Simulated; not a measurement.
# Second-order optical response of MoSeS (model structure)

How strongly does MoSeS (model structure) double the frequency of light? The cell was made here by substitution or stacking, whether or not such a phase is known.

Program: an electronic-structure code. Level of theory: DFT, PBE, plane-wave PAW, default files, scalar-relativistic, independent-particle optical response without local fields. Results are calculated unless marked as measured.

### 1. The starting structure

The cell holds 3 atoms: 1 Mo, 1 Se and 1 S. Cell: a = 3.277 Å, b = 3.277 Å, c = 30.191 Å, α = 90.0°, β = 90.0°, γ = 60.0°. The S of the upper face replaced by Se in a single layer of MoS2. Vacuum lies along c. The height across the vacuum is the one that the program set for its solve, not the one typed.

### 2. Relaxation

The structure was built or cut out here, so it is relaxed before any spectrum is computed.

This step: DFT, PBE, plane-wave PAW, default files, scalar-relativistic, relaxation.

input.yaml reads:

```yaml
crystal:
  lattice:
    - [3.2771978, 0.0, 0.0]
    - [1.6385989, 2.83813655, 0.0]
    - [0.0, 0.0, 19.08115]
  atoms:
    - { symbol: Mo, position: [0.66666667, 0.66666667, 0.50016713] }
    - { symbol: Se, position: [0.0, 0.0, 0.58373247] }
    - { symbol: S, position: [0.0, 0.0, 0.41626753] }
  periodic: [true, true, false]
kpoints:
  mp_grid: { grid: [9, 9, 1] }
scf:
  occupations: { method: fermi_dirac, width: 0.05 }
hamiltonian:
  xc: pbe
  pseudopotentials: { kind: paw }
output:
  forces: true
  stress: true
relax:
  f_tol: 0.02
  max_steps: 50
  cell: {}
```

Command:

```bash
dft run input.yaml --threads 4 --pin off --max-ram 8192MiB --backend cpu --events-out ev --progress --plain --runs-dir out
```

Numbers of over 12 decimals in the logs are rounded to 6 here.

Log:

```text
[...]
cell:  # Å, volume = 276.3742 Å³
    - [3.251215, 0, 0]
    - [1.625608, 2.815635, 0]
    - [0, 0, 30.190847279762]
  atoms:
    - { symbol: Mo, position: [0.666667, 0.666667, 0.314102] }
    - { symbol: Se, position: [5.496127914751264e-19, -1.6447748635510555e-17, 0.370541] }
    - { symbol: S, position: [1.363530227165395e-19, -1.6447748635510555e-17, 0.263488] }
[key lines of the parts left out:]
SCF converged after 6 iterations
Free energy (F): -11329.494287 eV
Fermi energy:    -4.852134 eV
P = ½ c Tr σ = 0.0011 N/m
```

Run time: 13 s. Hardware: 4 threads of Arm Neoverse V2, shared host; peak memory 0.56 GiB.

With the open boundary the program solves in a cell lengthened to 30.2 Å along the normal; volumes below are of that cell.

The steps of the relaxation:

| step | energy less that of the first step (eV) | largest force component (eV/Å) | volume (Å³) |
| --- | --- | --- | --- |
| 1 | 0.0000 | 2.5276 | 280.81 |
| 2 | -0.0873 | 1.1073 | 274.59 |
| 3 | -0.1201 | 0.1293 | 277.52 |
| 4 | -0.1207 | 0.0573 | 276.06 |
| 5 | -0.1208 | 0.0235 | 276.30 |
| 6 | -0.1208 | 0.0001 | 276.37 |
| 7* | -0.1207 | 0.0001 | 276.37 |

Relaxation steps marked * repeat the geometry before them on a plane-wave basis chosen anew for their cell, so energy and pressure can jump there.

The run keeps the 6 symmetry operations that it works with, so distortions that break them were not tested.

| cell as run | before | after | change |
| --- | --- | --- | --- |
| a (Å) | 3.277 | 3.251 | -0.8 % |
| b (Å) | 3.277 | 3.251 | -0.8 % |

The atoms that moved most (Å, along periodic axes as changes of fractional coordinates times the final cell, across vacuum about the mean position):

| atom | dx | dy | dz | length |
| --- | --- | --- | --- | --- |
| Mo1 | 0.000 | 0.000 | -0.061 | 0.061 |
| Se2 | 0.000 | 0.000 | 0.049 | 0.049 |
| S3 | 0.000 | 0.000 | 0.012 | 0.012 |

The relaxed structure:

```xyz
3
Lattice="3.2512 0.0000 0.0000 1.6256 2.8156 0.0000 0.0000 0.0000 30.1908" Properties=species:S:1:pos:R:3
Mo    3.2512    1.8771    9.4830
Se    0.0000    0.0000   11.1870
S     0.0000    0.0000    7.9549
```

The relaxation ends with a largest force component of 1.0e-4 eV/Å.

### 3. Ground state and bands

The self-consistent density comes first; it also tells whether there is a gap, which decides the occupations and the need for a Drude term.

This step: DFT, PBE, plane-wave PAW, default files, scalar-relativistic, ground state.

input.yaml reads:

```yaml
crystal:
  lattice:
    - [3.2512154786, 0.0, 0.0]
    - [1.6256077393, 2.8156351977, 0.0]
    - [0.0, 0.0, 30.1908472798]
  atoms:
    - { symbol: Mo, position: [0.6666666667, 0.6666666667, 0.3141024218] }
    - { symbol: Se, position: [0.0, 0.0, 0.3705413678] }
    - { symbol: S, position: [0.0, 0.0, 0.2634883965] }
  periodic: [true, true, false]
kpoints:
  mp_grid: { grid: [9, 9, 1] }
  band_path:
    path:
      - [0.0, 0.0, 0.0]
      - [0.0, -0.5, 0.0]
      - [0.33333333, -0.33333333, 0.0]
      - [0.0, 0.0, 0.0]
    npoints: 20
scf:
  occupations: { method: fermi_dirac, width: 0.05 }
  n_extra_bands: 7
hamiltonian:
  xc: pbe
  pseudopotentials: { kind: paw }
output:
  forces: true
  stress: true
  populations: true
  write_bands: true
  write_density: true
  write_potential: true
  elf: true
  volumetric_format: npy
```

Log:

```text
[...]
Crystal: 3 atoms, lattice volume = 276.374 Å³
Basis set: ecut = 420 eV, 5489 PW (Γ), exchange–correlation on 48×48×432 points (8 copies of the dense FFT grid, shifted against one another)
Bands: 25, of which v1, the nominal top of the filled ones, is band 18 counted from 1 (17 counted from 0)
[...]
k-points: 12 of 81 (time reversal used)
[...]
SCF 1 converged in 9 iterations: F = -11329.494287 eV  dr2 = 6.33e-8
[...]
SCF converged after 9 iterations
Free energy (F): -11329.494287 eV
[...]
Fermi energy:    -4.852284 eV
[...]
```

Run time: 7.4 s. Hardware: 4 threads; peak memory 0.65 GiB; 28 s of CPU time.

This step gave:

* free energy: -11329.4943 eV
* Fermi energy: -4.852 eV
* gap by band count: 1.555 eV
* electrons: 36
* symmetry operations: 6
* gap on the path: 1.555 eV
* least direct gap on the path: 1.567 eV

There is a gap, 1.55 eV on the path.

### 4. Spectrum

With the density converged, the vertical transitions are summed over the zone.

This step: DFT, PBE, plane-wave PAW, default files, scalar-relativistic, independent-particle optical response without local fields.

input.yaml, the sections that differ from step 3:

```yaml
kpoints:
  mp_grid: { grid: [9, 9, 1] }
scf:
  occupations: { method: fixed }
output:
  optics:
    e_range: [0, 20]
    de: 0.05
    sigma: 0.15
    nscf_kmesh: { grid: [18, 18, 1] }
    bands: { spectra_wanted_up_to: 20 }
# crystal, hamiltonian: as in step 3
```

Log:

```text
[...]
Crystal: 3 atoms, lattice volume = 276.374 Å³
Basis set: ecut = 420 eV, 5489 PW (Γ)
Bands: 22, of which v1, the nominal top of the filled ones, is band 18 counted from 1 (17 counted from 0)
Symmetry: 6 space group operations
[...]
k-points: 12 of 81 (time reversal used)
[...]
SCF iter   1: F=—  HF=-11329.496259 eV  |F-HF|=—  |Δ(HF+E_count)|=         —  Δρ=2.91e-3  dr2=1.42e-1  ethr=1.77e-3  ⟨swp⟩=7.2  Hψ=1410  notcnv=0  defer=23
[...]
SCF iter  12: F=-11329.494258 eV  HF=-11329.494258 eV  |F-HF|=5.09e-11  |Δ(HF+E_count)|=  1.64e-11  Δρ=3.39e-8  dr2=4.29e-12  ethr=1.00e-12  ⟨swp⟩=9.9  Hψ=1677  notcnv=0
SCF 1 converged in 12 iterations: F = -11329.494258 eV  dr2 = 4.29e-12
[...]
NSCF: frozen V_eff on 37 k-points
[...]
output.optics: what the bands over the 99 summed would add to eps1, eps2 and the energy-loss function is held between a lower and an upper bound (5 Lanczos steps). eps1, eps2 and their loss function (loss_summed_bands) are given on every row as the summed bands alone make them. Along an axis, on a row where the two bounds hold the loss function to about 1 % of the greater of itself and 0.5 % of |1/eps|, its cell (loss_completed) is given, with the completed eps1 and eps2 that it is formed of (a cell that is left empty reads nan in the table and null in the record). The two bounds hold it so along every axis on all 401 rows up to 20.000 eV. [rest of the remark cut]
SCF converged after 12 iterations
Free energy (F): -11329.494258 eV
[...]
Internal energy: -11329.494258 eV  (E = F + TS)
E sigma→0 (E₀):  -11329.494258 eV
Fermi energy:    -5.644374 eV
[...]
--- Band table (eV; the first three rows and the last of 12) ---
  k-point 0: bands = [... 14 lower, -7.5324, -6.8422, -6.8422, -5.6444, -2.8439, -2.8439, -2.5213, -2.5213]
  k-point 1: bands = [... 14 lower, -7.9099, -7.0591, -6.7230, -5.7230, -3.1799, -3.0252, -2.7997, -2.5235]
  k-point 2: bands = [... 14 lower, -7.9410, -7.1738, -6.9414, -6.1455, -3.6994, -3.2217, -2.9530, -2.0389]
  k-point 11: bands = [... 14 lower, -9.0929, -8.5169, -7.7341, -5.6561, -4.0896, -2.8072, -2.3469, -1.0584]
```

Run time: 86 s. Hardware: 4 threads; peak memory 1.5 GiB.

Reading the cycles: dr2 is the Hartree energy of the density residual (eV), the measure of convergence; HF is the Harris–Foulkes estimate of the energy, which meets the free energy F at convergence.

Read-outs, printed or worked out from the files:

```
static polarisability along x                         : 7.976 Å
onset (0.5 % absorbance, or the direct gap if higher) : 1.567 eV
strongest absorbance peak                             : 2.922 eV
peak absorbance                                       : 23.52 %
least direct gap on the mesh                          : 1.567 eV
bands summed                                          : 99
spectra valid up to                                   : 27.51 eV
program's estimate of the k-sum error in Im epsilon   : 0.04 %
electrons in the f-sum                                : 22.11
```

The absorbance of the free sheet, E ∥ x or y has structure finer than the step of the table below, so its rows give means over 0.5 eV, whole bins alone (the curve runs from 0 to 20 eV). Peaks (eV: height): 2.90: 23.4, 3.55: 18.1, 4.85: 16.8, 5.85: 15.2, 10.10: 16.5.

Table of absorbance of the free sheet, E ∥ x or y by photon energy; means over each step:

| photon energy (eV) | absorbance of the free sheet, E ∥ x or y (%) |
| --- | --- |
| 1.0 | 4.0e-4 |
| 1.5 | 1.73 |
| 2.0 | 5.83 |
| 2.5 | 16.2 |
| 3.0 | 19.4 |
| 3.5 | 16.6 |
| 4.0 | 17.0 |
| 4.5 | 14.1 |
| 5.0 | 14.9 |
| 5.5 | 13.9 |
| 6.0 | 14.6 |
| 6.5 | 10.2 |
| 7.0 | 7.59 |
| 7.5 | 6.16 |
| 8.0 | 4.87 |
| 8.5 | 7.57 |
| 9.0 | 8.58 |
| 9.5 | 10.7 |
| 10.0 | 15.5 |
| 10.5 | 15.4 |
| 11.0 | 14.2 |
| 11.5 | 12.4 |
| 12.0 | 10.6 |
| 12.5 | 10.6 |
| 13.0 | 10.4 |
| 13.5 | 8.34 |
| 14.0 | 8.46 |
| 14.5 | 7.59 |
| 15.0 | 7.49 |
| 15.5 | 6.05 |
| 16.0 | 5.44 |
| 16.5 | 4.76 |
| 17.0 | 4.19 |
| 17.5 | 3.76 |
| 18.0 | 2.85 |
| 18.5 | 2.46 |
| 19.0 | 2.40 |
| 19.5 | 2.17 |

### 5. Second-order susceptibility

Perturbation theory gives the static χ(2) as a third derivative of the energy, with local fields and without empty bands; it vanishes with a centre of inversion.

This step: DFT, PBE, plane-wave PAW, default files, scalar-relativistic, static second-order response by perturbation theory.

Edit input.yaml of step 4 so:

```diff
@@ -17,8 +17,3 @@
   pseudopotentials: { kind: paw }
-output:
-  optics:
-    e_range: [0, 20]
-    de: 0.05
-    sigma: 0.15
-    nscf_kmesh: { grid: [18, 18, 1] }
-    bands: { spectra_wanted_up_to: 20 }
+dielectric:
+  raman: true
```

Log:

```text
[...]
Crystal: 3 atoms, lattice volume = 276.374 Å³
Basis set: ecut = 420 eV, 5489 PW (Γ), exchange–correlation on 48×48×432 points (8 copies of the dense FFT grid, shifted against one another)
Bands: 22, of which v1, the nominal top of the filled ones, is band 18 counted from 1 (17 counted from 0)
[...]
k-points: 25 of 81 (irreducible under 2 space group operations, time reversal used)
[...]
SCF 1 converged in 11 iterations: F = -11329.494287 eV  dr2 = 9.82e-11
[...]
DFPT response loops at Γ: preconditioner auto → none (the input reference at scf.mixing.eps_inf says where Resta's filter doesn't serve); β = 0.50; Broyden in place of MSR1
[...]
Bands: 19, of which v1, the nominal top of the filled ones, is band 18 counted from 1 (17 counted from 0)
k-points: 171
[...]
SCF 1 converged in 8 iterations: F = -11329.484899 eV  dr2 = 2.30e-11
[...]
SCF converged after 11 iterations
Free energy (F): -11329.494287 eV
[...]
Fermi energy:    -5.644531 eV
[...]
ε∞ (high-frequency dielectric tensor):
[...]
α∞ (the layer's polarisability for a field applied outside it; Å, Gaussian; ε∞ is over the cell's 30.191 Å):
[...]
solved inside a basis spanned on kpoints, on 18×18×2 k-points transformed towards the longest dipole: ε∞ is read to err by 1.3e-2, Z* by 1.7e-2 e (field_mesh: kpoints solves on kpoints); Z* is corrected for what the basis lacks
[...]
```

Elapsed: 12 min, on 4 threads; peak memory 2.8 GiB; 45 min of CPU time.

This step gave:

- largest chi(2) component at low energy: 16.11 nm pm/V

Static second-order susceptibility; symmetry ties some of these components together, cell value times cell height. Chi2, by row:

| component | χ(2) (nm·pm/V) |
| --- | --- |
| xxy | 16.11 |
| xxz | -2.35 |
| yyy | -16.11 |
| yyz | -2.35 |
| zzz | -0.1 |

### 6. Results

- gap on the path: 1.55 eV
- least direct gap on the path: 1.57 eV
- static polarisability along x: 7.98 Å
- onset (0.5 % absorbance, or the direct gap if higher): 1.57 eV
- strongest absorbance peak: 2.92 eV
- peak absorbance: 23.5 %
- largest chi(2) component at low energy (second-order susceptibility): 16.1 nm pm/V

In words: The largest component at low energy is 16.1 nm pm/V. In the base spectrum excitons and phonon-assisted transitions are missing, and so are local fields; PBE gaps are as a rule too small, which pulls the onset down and the polarisability up. In the base run ε includes the program's bounded estimate of what the bands above those summed add. In the base run the cell is 30.2 Å high, and the in-plane polarisability is (ε − 1) times that height over 4π; a run in another cell uses its own height.

[Logs are printed without paths, hosts, clocks, repeated set-up lines and the standing remarks that a program may print on its own settings, such as how far it seeks lower states.]

[Hosts, paths, dates, database ids (printed as entryN), source tags and the programs' standing remarks are cut or masked in the printed files.]
